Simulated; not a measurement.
**MgO (Fm-3m): V_O, q = 0**

One charge state (0) of a vacancy in MgO (Fm-3m), run in a cell of 216 host atoms with 1 O taken out.

Calculated with an electronic-structure code; plane-wave PAW DFT, PBEsol and PBE0; relaxation and single points of a defect supercell.

## Step 1: The starting structure

The cell holds 215 atoms: 108 Mg and 107 O. Cell: a = 12.606 Å, b = 12.606 Å, c = 12.606 Å, α = 90.0°, β = 90.0°, γ = 90.0°. It derives from MgO (space group Fm-3m). Nearest the centre at fractional (0.500, 0.500, 0.500): Mg107 at 2.10 Å, Mg108 at 2.10 Å, Mg106 at 2.10 Å, Mg115 at 2.10 Å, Mg177 at 2.10 Å, Mg130 at 2.10 Å, O110 at 2.97 Å, O111 at 2.97 Å.

Known beforehand: the electronic dielectric constant, 3.23, and the static one, 10.09, computed on the host (DFPT, PBEsol).

The cell's shortest repeat is 12.6 Å.

## Step 2: Geometry, PBEsol

Random displacements of about 0.05 Å break the site symmetry at the start, so that the relaxation can reach a distorted minimum if there is one. Forces are taken at one point at (¼, ¼, ¼).

The input, q0.relax/input.yaml:

```yaml
crystal:
  lattice:
    - [4.20184348, 0.0, 0.0]
    - [0.0, 4.20184348, 0.0]
    - [0.0, 0.0, 4.20184348]
  atoms:
    - { symbol: Mg, position: [0.0, 0.0, 0.0] }
    - { symbol: Mg, position: [0.0, 0.5, 0.5] }
    - { symbol: Mg, position: [0.5, 0.0, 0.5] }
    - { symbol: Mg, position: [0.5, 0.5, 0.0] }
    - { symbol: O, position: [0.0, 0.0, 0.5] }
    - { symbol: O, position: [0.0, 0.5, 0.0] }
    - { symbol: O, position: [0.5, 0.0, 0.0] }
    - { symbol: O, position: [0.5, 0.5, 0.5] }
  supercell: [3, 3, 3]
  defects: [{ vacancy: 111 }]
basis:
  ecutwfc: 420
  xc_grid: 2
hamiltonian:
  xc: pbesol
kpoints:
  mp_grid: { grid: [1, 1, 1], shift: [0.25, 0.25, 0.25] }
scf:
  occupations: { method: fixed }
  max_iter: 100
output:
  forces: true
  charged_corrections:
    epsilon: 3.23
    static_epsilon: 10.09
    defect_position: [0.5, 0.5, 0.5]
relax:
  f_tol: 0.02
  max_steps: 60
  random_displacement: { amplitude: 0.05, seed: 11 }
checkpoint:
  write: "../q0.relax.run"
  compress: false
  write_wavefunctions: true
  write_every: 100000
```

Started as:

```
> dft run input.yaml --threads 10 --pin off --max-ram 65945MiB --backend cuda --events-out ev --progress --plain --runs-dir out
```

Numbers of over 12 decimals in the logs are rounded to 6 here.

The program printed:

```text
[... repeated set-up lines and file paths are left out, and long positions are rounded to six places ...]
Engine: dft, x86_64-unknown-linux-gnu
Pseudopotentials: kind: paw
Pseudopotential: Mg, paw, valence charge 10, recommended cutoff 420 eV (normal), Mg.paw
Pseudopotential: O, paw, valence charge 6, recommended cutoff 420 eV (normal), O.paw
Functional definition: PBEsol
  exchange = pbesol_x
  correlation = pbesol_c
device memory: the entry about to start is reckoned to put 10.4 GiB on a device that reports 78.6 GiB free
GPU FFT provider: cuFFT
GPU libraries: cuBLAS 13.8.2, cuFFT 12.4.0, cuSOLVER 12.3.4
Crystal: 215 atoms, lattice volume = 2003.011 Å³
Basis set: ecut = 420 eV, 39127 PW (Γ), exchange–correlation on 180×180×180 points (8 copies of the dense FFT grid, shifted against one another)
Bands: 1076, of which v1, the nominal top of the filled ones, is band 861 counted from 1 (860 counted from 0)
Symmetry: 1 space group operations
k-points: 1
Non-local potential: Mg, projectors of the file, l = 0: 3, l = 1: 2, l = 2: 1
Non-local potential: O, projectors of the file, l = 0: 2, l = 1: 2, l = 2: 1
PAW form: soft (Blöchl's): semilocal exchange-correlation on the pseudo side does not see the compensation charge
PAW frozen core: Mg, regenerated for the run's functional, and the local potential with it (the file was generated under x = pbe(κ = 0.804, μ = 0.219515), c = pbe(β = 0.066725))
PAW frozen core: O, regenerated for the run's functional, and the local potential with it (the file was generated under x = pbe(κ = 0.804, μ = 0.219515), c = pbe(β = 0.066725))
PAW one-centre angular grid: Mg, 110 points (default); XC on 64 Gauss nodes
PAW one-centre angular grid: O, 110 points (default); XC on 64 Gauss nodes
Initial density: superposition of atomic densities (neutral atoms: chi_scale 0, normalization atom), corrected by the library's trained network
Initial wavefunctions: pseudopotential atomic-orbital guess
GPU buffer pool allocated for 729000 grid points (all kernels)
GPU transforms: local potential and band sums: pruned to the plane-wave sphere, on 90×90×90
Functional: x = pbesol(κ = 0.804, μ = 0.123457), c = pbesol(β = 0.046)
SCF iter   1: F=—  HF=-266826.979029 eV  |F-HF|=—  |Δ(HF+E_count)|=         —  Δρ=1.50e-2  dr2=3.65e0  ethr=1.77e-3  ⟨swp⟩=5.0  Hψ=3158  notcnv=0  defer=212
preconditioner: auto → Resta (q_TF=auto, 2.660 Å⁻¹)  ε∞=3.4  [insulator: Δε(μ)=2.889 eV  Ē_g=15.798 eV  n_scr=618 (ndim 8)  ℏωp=24.3 eV  f_vac=0.000  ε∞_Penn≈3.4]
SCF iter   2: F=—  HF=-266825.896422 eV  |F-HF|=—  |Δ(HF+E_count)|=    1.08e0  Δρ=2.45e-3  dr2=6.36e-2  ethr=2.12e-4  ⟨swp⟩=2.0  Hψ=1576  notcnv=0  defer=212
SCF iter   3: F=—  HF=-266825.886637 eV  |F-HF|=—  |Δ(HF+E_count)|=   9.79e-3  Δρ=1.18e-3  dr2=2.20e-2  ethr=3.70e-6  ⟨swp⟩=2.0  Hψ=1299  notcnv=0  defer=213
SCF iter   4: F=—  HF=-266825.877797 eV  |F-HF|=—  |Δ(HF+E_count)|=   8.84e-3  Δρ=2.11e-4  dr2=6.77e-4  ethr=1.27e-6  ⟨swp⟩=3.0  Hψ=1470  notcnv=0  defer=213
SCF iter   5: F=—  HF=-266825.868528 eV  |F-HF|=—  |Δ(HF+E_count)|=   9.27e-3  Δρ=1.11e-4  dr2=1.76e-4  ethr=3.93e-8  ⟨swp⟩=2.0  Hψ=1901  notcnv=0  defer=212
SCF iter   6: F=-266825.868494 eV  HF=-266825.868493 eV  |F-HF|=9.55e-7  |Δ(HF+E_count)|=   3.53e-5  Δρ=2.74e-5  dr2=9.08e-6  ethr=5.81e-10  ⟨swp⟩=3.0  Hψ=3663  notcnv=0
SCF 1 converged in 6 iterations: F = -266825.868494 eV  dr2 = 9.08e-6
  greatest PAW one-centre occupation: 1.000 electrons in one spin orbital (limit 2), on the Mg atom at site 169 (counted from 0), in its partial waves of l = 0
relax step   1: F+E_penalty+E_count = -266825.86849381 eV  Δ(F+E_penalty+E_count) = +0.000e0 eV  max|allowed force component| = 1.082e0 eV/Å  Δτ_max = 0.0000 Å  (6 SCF iters, dr2 threshold 1.00e-5 eV, accepted)
[... the SCF cycles and remarks between the steps are left out from here to the last step ...]
relax step   2: F+E_penalty+E_count = -266827.86339557 eV  Δ(F+E_penalty+E_count) = -1.995e0 eV  max|allowed force component| = 5.794e-1 eV/Å  Δτ_max = 0.0506 Å  (5 SCF iters, dr2 threshold 7.32e-5 eV, accepted)
relax step   3: F+E_penalty+E_count = -266828.96571870 eV  Δ(F+E_penalty+E_count) = -1.102e0 eV  max|allowed force component| = 1.387e-2 eV/Å  Δτ_max = 0.0533 Å  (6 SCF iters, dr2 threshold 2.10e-5 eV, accepted)
iter 1 solved again at ethr=3.72e-10 eV; its pass at ethr=3.10e-3 eV (dr2=6.40e-6 eV) is discarded
SCF iter   1: F=—  HF=-266828.996610 eV  |F-HF|=—  |Δ(HF+E_count)|=         —  Δρ=2.62e-5  dr2=6.64e-6  ethr=3.72e-10  ⟨swp⟩=3.0  Hψ=3758  notcnv=0  defer=208
SCF iter   2: F=—  HF=-266828.965721 eV  |F-HF|=—  |Δ(HF+E_count)|=   3.09e-2  Δρ=9.39e-6  dr2=8.96e-7  ethr=3.72e-10  ⟨swp⟩=3.0  Hψ=2022  notcnv=0  defer=208
SCF iter   3: F=—  HF=-266828.965721 eV  |F-HF|=—  |Δ(HF+E_count)|=   2.90e-7  Δρ=5.45e-6  dr2=3.50e-7  ethr=5.20e-11  ⟨swp⟩=2.0  Hψ=1292  notcnv=0  defer=208
SCF iter   4: F=-266828.965721 eV  HF=-266828.965721 eV  |F-HF|=1.07e-8  |Δ(HF+E_count)|=   1.94e-7  Δρ=1.57e-6  dr2=2.15e-8  ethr=5.81e-12  ⟨swp⟩=2.0  Hψ=2916  notcnv=0
SCF 4 converged in 4 iterations: F = -266828.965721 eV  dr2 = 2.15e-8
relax step   4: F+E_penalty+E_count = -266828.96572148 eV  Δ(F+E_penalty+E_count) = -2.782e-6 eV  max|allowed force component| = 1.378e-2 eV/Å  Δτ_max = 0.0000 Å  (4 SCF iters, accepted)
NSCF: frozen V_eff on 1 k-points
the band table was solved once a step of the walk had ended and its energy, with any forces and stress, was formed, with the checks that follow a solve (4465 applications of the Hamiltonian). They found nothing against the state; [...]
SCF converged after 4 iterations
Free energy (F): -266828.965721 eV
Harris-Foulkes:  -266828.965721 eV  (|F-HF|=1.07e-8)
Internal energy: -266828.965721 eV  (E = F + TS)
E sigma→0 (E₀):  -266828.965721 eV
Fermi energy:    10.626299 eV
--- Per-component energies (eV) ---
  E_band       = -31455.680143
  E_kinetic    = 27383.508083
  E_local      = -172823.886723  (includes V_loc(G=0)·N_el)
  E_nonlocal   = 15479.211891
  E_hartree    = 59727.815701
  E_xc         = -11155.840905
  E_vxc        = -14375.212571  (∫ρ·V_xc dr)
  E_paw        = -46619.429642  (= ΣΔE_a)
  E_vpaw       = -6575.173564  (= ΣTr[D̂ρ^β])
  E_aug_tail   = 0.268945  (compensation charges beyond the density's cutoff)
  E_ewald      = -138830.746003
  E_core_change = 10.132931  (= ΣΔE_core)
  E_smearing   = -0.000000  (= −TS)
  E_closure    = 0.000000  (closes the sum)
  Σ components = -266828.965721   (vs F -266828.965721, Δ=0.00e0)
--- Forces (eV/Å), atoms counted from 1 ---
  atom   1  Mg     0.00099799     0.00291570    -0.00152372
  atom   2  Mg     0.00430210    -0.00322051    -0.00306695
  [... 103 atoms left out ...]
  atom 106  Mg     0.01097441    -0.00210986     0.00056432
  atom 107  Mg     0.00263537     0.01377966     0.00689579
  atom 108  Mg     0.00192865    -0.00273416     0.00519219
  atom 109  O     -0.00764088    -0.00724176    -0.00872028
  atom 110  O     -0.00596338    -0.00167614    -0.00716801
  atom 111  O     -0.00111865    -0.00035515    -0.00728037
  [... 3 atoms left out ...]
  atom 115  Mg     0.00472005    -0.00027040    -0.01235712
  [... 14 atoms left out ...]
  atom 130  Mg     0.00323010    -0.01023520    -0.00220905
  [... 3 atoms left out ...]
  atom 134  O     -0.00285106    -0.00019652    -0.00760722
  [... 42 atoms left out ...]
  atom 177  Mg    -0.00940817    -0.00181757     0.00201765
  [... 38 atoms left out ...]
  max |Σ_I F_I| component: 9.40e-5 eV/Å
--- Band table (eV) ---
  k-point 0: bands = ["-63.7920", "-63.7894", "-63.7884", "-63.7880", [... 1068 left out ...] "20.4922", "20.5362", "20.5512", "20.5887"]
--- Relaxed structure (4 steps of the walk, 4 accepted, 0 SCFs on fresh bases) ---
  F+E_penalty+E_count = -266828.96572148 eV   max|allowed force component| = 1.378e-2 eV/Å
  atoms:
    - { symbol: Mg, position: [-0.000279, -0.000295, 4.902705371645073e-5] }
    - { symbol: Mg, position: [-0.000320, 0.166381, 0.166679] }
    [... 103 atoms left out ...]
    - { symbol: Mg, position: [0.331968, 0.499745, 0.500027] }
    - { symbol: Mg, position: [0.499693, 0.331930, 0.499941] }
    - { symbol: Mg, position: [0.499721, 0.499744, 0.332329] }
    - { symbol: O, position: [0.332560, 0.332558, 0.500045] }
    - { symbol: O, position: [0.332556, 0.499733, 0.332860] }
    - { symbol: O, position: [0.499737, 0.332502, 0.332820] }
    [... 3 atoms left out ...]
    - { symbol: Mg, position: [0.499698, 0.499706, 0.667797] }
    [... 14 atoms left out ...]
    - { symbol: Mg, position: [0.499717, 0.667521, 0.500055] }
    [... 3 atoms left out ...]
    - { symbol: O, position: [0.499741, 0.666957, 0.332863] }
    [... 42 atoms left out ...]
    - { symbol: Mg, position: [0.667492, 0.499758, 0.500018] }
    [... 38 atoms left out ...]
```

Elapsed: 12 s, on 1 × NVIDIA H100 80GB HBM3 with 10 threads of AMD EPYC 7R13 (Zen 3), shared host; peak memory 3.5 GiB.

Step by step:

```tsv
step	energy less that of the first step (eV)	largest force component (eV/Å)
1	0.0000	1.0823
2	-1.9949	0.5794
3	-3.0972	0.0139
4	-3.0972	0.0138
```

The atoms that moved most (Å, from the sites as typed, ahead of the random displacement, the mean shift of all atoms taken out):

```tsv
atom	dx	dy	dz	length
Mg107	-0.001	-0.014	-0.001	0.014
Mg130	0.000	0.014	0.001	0.014
Mg115	-0.001	0.000	0.014	0.014
Mg106	-0.014	0.000	0.000	0.014
Mg177	0.014	0.000	0.000	0.014
Mg108	0.000	0.000	-0.013	0.013
O132	-0.007	0.007	0.000	0.010
O111	0.000	-0.007	-0.007	0.010
```

The largest force component ends at 0.0138 eV/Å, within the tolerance of 0.02 eV/Å. The energy fell by 3.10 eV, counted from the randomly displaced start.

The atoms nearest to the centre after the run:

```tsv
atom	distance (Å)
Mg177	2.111
Mg130	2.112
Mg108	2.114
Mg115	2.115
Mg106	2.118
Mg107	2.119
O204	2.975
O142	2.977
O181	2.977
O189	2.978
O134	2.978
O180	2.980
O132	2.981
O118	2.982
O117	2.982
O110	2.982
```

## Step 3: Single point on the relaxed structure

Defect states can disperse in a cell of this size, so the energy is taken again at a 2×2×2 shifted mesh, on the relaxed structure. This run also reports how far each state near the gap is spread.

The sampling is now a 2×2×2 shifted mesh.

The input, q0.semi/input.yaml:

```yaml
crystal:
  checkpoint: "../q0.relax.run"
  host: checkpoint
basis:
  ecutwfc: 420
  xc_grid: 2
hamiltonian:
  xc: pbesol
kpoints:
  mp_grid: { grid: [2, 2, 2], shift: [0.5, 0.5, 0.5] }
scf:
  occupations: { method: fixed }
  max_iter: 100
output:
  forces: true
  charged_corrections:
    epsilon: 3.23
    static_epsilon: 10.09
    defect_position: [0.5, 0.5, 0.5]
  eigenvalues: true
  eigenstates: { localisation: true }
  populations: true
checkpoint:
  read: "../q0.relax.run"
  write: "../q0.semi.run"
  compress: false
  write_wavefunctions: false
  write_every: 100000
```

The program printed:

```text
[...]
crystal.checkpoint: the structure is that of <dir>, a `relax` run, at its step 4: its result, under pbesol at a charge of 0 e; 215 atoms read, 0 with a starting moment; crystal.structure_sha256 for this input is
[...]
GPU FFT provider: cuFFT
GPU libraries: cuBLAS 13.8.2, cuFFT 12.4.0, cuSOLVER 12.3.4
Crystal: 215 atoms, lattice volume = 2003.011 Å³
Basis set: ecut = 420 eV, 39127 PW (Γ), exchange–correlation on 180×180×180 points (8 copies of the dense FFT grid, shifted against one another)
Bands: 1076, of which v1, the nominal top of the filled ones, is band 861 counted from 1 (860 counted from 0)
Symmetry: 1 space group operations
[...]
k-points: 4 of 8 (time reversal used)
[...]
GPU buffer pool allocated for 729000 grid points (all kernels)
[...]
SCF iter   4: F=-266828.965722 eV  HF=-266828.965722 eV  |F-HF|=1.53e-8  |Δ(HF+E_count)|=   8.89e-8  Δρ=1.60e-6  dr2=2.85e-8  ethr=5.81e-12  ⟨swp⟩=12.5  Hψ=26603  notcnv=0
SCF 1 converged in 4 iterations: F = -266828.965722 eV  dr2 = 2.85e-8
[...]
SCF converged after 4 iterations
Free energy (F): -266828.965722 eV
[...]
Internal energy: -266828.965722 eV  (E = F + TS)
E sigma→0 (E₀):  -266828.965722 eV
Fermi energy:    10.626305 eV
[...]
--- Forces (eV/Å), atoms counted from 1 ---
  atom   1  Mg     0.00099645     0.00291979    -0.00152424
  atom   2  Mg     0.00426580    -0.00322417    -0.00307043
  [... 103 atoms left out ...]
  atom 106  Mg     0.01097578    -0.00177413     0.00088930
  atom 107  Mg     0.00296143     0.01377567     0.00722659
  atom 108  Mg     0.00225912    -0.00239977     0.00519261
  [... 6 atoms left out ...]
  atom 115  Mg     0.00438850    -0.00060993    -0.01235020
  [... 14 atoms left out ...]
  atom 130  Mg     0.00289291    -0.01023141    -0.00254126
  [... 11 atoms left out ...]
  atom 142  O     -0.00821392     0.01231932     0.00790664
  [... 34 atoms left out ...]
  atom 177  Mg    -0.00940658    -0.00214711     0.00168346
  [... 3 atoms left out ...]
  atom 181  O      0.00727157     0.00577948    -0.01056420
  [... 7 atoms left out ...]
  atom 189  O      0.00898338    -0.00115884     0.00779329
  [... 14 atoms left out ...]
  atom 204  O      0.00573061     0.01065268     0.00388746
  [... 11 atoms left out ...]
  max |Σ_I F_I| component: 8.41e-5 eV/Å
--- Band table (eV) ---
[...]
[... further k-points left out ...]
--- Löwdin populations: 215 sites ---
  site symbol       q [e]
     0     Mg      8.4721
     1     Mg      8.4721
  [... 103 atoms left out ...]
   105     Mg      8.6176
   106     Mg      8.6172
   107     Mg      8.6181
  [... 6 atoms left out ...]
   114     Mg      8.6171
  [... 14 atoms left out ...]
   129     Mg      8.6175
  [... 11 atoms left out ...]
   141      O      7.3833
  [... 34 atoms left out ...]
   176     Mg      8.6173
  [... 3 atoms left out ...]
   180      O      7.3833
  [... 7 atoms left out ...]
   188      O      7.3832
  [... 14 atoms left out ...]
   203      O      7.3833
  [... 11 atoms left out ...]
  spilling = 0.009685 (of n_electrons = 1722.000000)
```

Elapsed: 23 s, on 1 × NVIDIA H100 80GB HBM3 with 10 threads; peak memory 6.3 GiB; 2.6 min of CPU time.

Under PBEsol at a 2×2×2 shifted mesh the largest force component on this structure is 0.01 eV/Å.

States next to the filling edge at the first k-point, on the run's own zero (eigenstates.tsv). The participation number counts the atoms that a state is spread over, of 215; bands count from 0.

```tsv
spin	band	energy (eV)	occupation	participation	largest share on	share
both	855	7.847	2.00	95.7	O150	0.02
both	856	7.847	2.00	96.1	O54	0.02
both	857	7.857	2.00	104.2	O96	0.01
both	858	8.004	2.00	117.1	O166	0.01
both	859	8.004	2.00	117.0	O30	0.01
both	860	10.626	2.00	13.0	Mg108	0.11
both	861	13.298	0.00	211.6	O7	0.01
both	862	14.049	0.00	136.9	Mg106	0.02
both	863	14.050	0.00	137.2	Mg108	0.03
both	864	14.318	0.00	159.3	O8	0.01
both	865	14.538	0.00	38.1	Mg107	0.05
```

Under PBEsol at the first k-point of a 2×2×2 shifted mesh, the highest filled state is spread over 13 of 215 atoms, and the lowest empty one, 2.67 eV above it, is spread over 212 of 215 atoms.

Löwdin populations of the atoms near the centre, and their excess over far atoms of the same element, which can also hold differences between inequivalent host sites (the log counts sites from 0):

```tsv
atom	distance from the centre (Å)	electrons	excess
Mg177	2.11	8.617	0.145
Mg130	2.11	8.618	0.145
Mg108	2.11	8.618	0.146
Mg115	2.12	8.617	0.145
Mg106	2.12	8.618	0.145
Mg107	2.12	8.617	0.145
O204	2.98	7.383	0.006
O142	2.98	7.383	0.006
```

## Step 4: Geometry, PBE0

A change of functional changes the forces, most of all where a carrier localises, so the structure is relaxed again under PBE0.

The sampling is now the zone centre alone.

The input, q0.hrelax/input.yaml:

```yaml
crystal:
  checkpoint: "../q0.relax.run"
  host: checkpoint
basis:
  ecutwfc: 420
  xc_grid: 2
hamiltonian:
  xc: pbe0
kpoints:
  mp_grid: { grid: [1, 1, 1] }
scf:
  occupations: { method: fixed }
  max_iter: 100
output:
  forces: true
  charged_corrections:
    epsilon: 3.23
    static_epsilon: 10.09
    defect_position: [0.5, 0.5, 0.5]
relax:
  f_tol: 0.02
  max_steps: 40
  escape_saddle: false
checkpoint:
  read: "../q0.relax.run"
  write: "../q0.hrelax.run"
  compress: false
  write_wavefunctions: true
  write_every: 100000
```

The program printed:

```text
[...]
Warning: checkpoint.read: hamiltonian.xc differs: saved pbesol, current pbe0; the SCF iterates under this deck's functional from the saved state
[...]
davidson cushion auto → on  (no smearing: the cushion is to keep the highest requested band from converging to the state above it; pin scf.eigensolver.cushion to override)
[...]
GPU FFT provider: cuFFT
GPU libraries: cuBLAS 13.8.2, cuFFT 12.4.0, cuSOLVER 12.3.4
Crystal: 215 atoms, lattice volume = 2003.011 Å³
Basis set: ecut = 420 eV, 39127 PW (Γ), exchange–correlation on 180×180×180 points (8 copies of the dense FFT grid, shifted against one another)
Bands: 1076, of which v1, the nominal top of the filled ones, is band 861 counted from 1 (860 counted from 0)
Symmetry: 1 space group operations
[...]
k-points: 1
[...]
GPU buffer pool allocated for 729000 grid points (all kernels)
[...]
--- Relaxed structure (2 steps of the walk, 2 accepted, 0 SCFs on fresh bases) ---
  F+E_penalty+E_count = -268845.21644545 eV   max|allowed force component| = 1.403e-2 eV/Å
  atoms:
    - { symbol: Mg, position: [-0.000274, -0.000279, 3.442151765322564e-5] }
    - { symbol: Mg, position: [-0.000307, 0.166393, 0.166663] }
[...]
- { symbol: Mg, position: [0.331820, 0.499718, 0.500027] }
    - { symbol: Mg, position: [0.499719, 0.331779, 0.499981] }
    - { symbol: Mg, position: [0.499730, 0.499728, 0.332137] }
[...]
- { symbol: Mg, position: [0.499709, 0.499701, 0.667936] }
[...]
- { symbol: Mg, position: [0.499729, 0.667661, 0.500027] }
[...]
- { symbol: O, position: [0.499751, 0.666876, 0.667158] }
[...]
- { symbol: Mg, position: [0.667641, 0.499742, 0.500010] }
    [... 3 atoms left out ...]
    - { symbol: O, position: [0.666918, 0.499701, 0.332837] }
    [... 7 atoms left out ...]
    - { symbol: O, position: [0.666911, 0.499712, 0.667166] }
    [... 14 atoms left out ...]
    - { symbol: O, position: [0.666936, 0.666872, 0.499973] }
    [... 11 atoms left out ...]
[key lines of the parts left out:]
Free energy (F): -268845.216445 eV
Fermi energy:    9.768604 eV
```

Run time: 27 s. Hardware: 1 × NVIDIA H100 80GB HBM3 with 10 threads; peak memory 4.2 GiB.

No atom moved by 0.005 Å in the relaxation.

The largest force component ends at 0.0140 eV/Å, within the tolerance of 0.02 eV/Å. The energy fell by 0.00 eV.

Neighbours of the ideal centre at the end:

```tsv
atom	distance (Å)
Mg177	2.113
Mg130	2.113
Mg108	2.116
Mg115	2.117
Mg106	2.120
Mg107	2.121
O204	2.975
O142	2.977
O189	2.978
O181	2.978
O134	2.978
O180	2.980
O132	2.981
O117	2.982
O118	2.982
O110	2.983
```

(Continued in part 2 of 2.)

[Logs are printed without paths, hosts, clocks, repeated set-up lines and the standing remarks that a program may print on its own settings, such as how far it seeks lower states.]

[Hosts, paths, dates, database ids (printed as entryN), source tags and the programs' standing remarks are cut or masked in the printed files.]

[A defect's name tells the site on which it was built; relaxed atoms can leave that site.]

[For some hosts the program warned that the k-mesh of the response run may be too coarse for force constants and the static dielectric constant; such warnings are not shown here.]
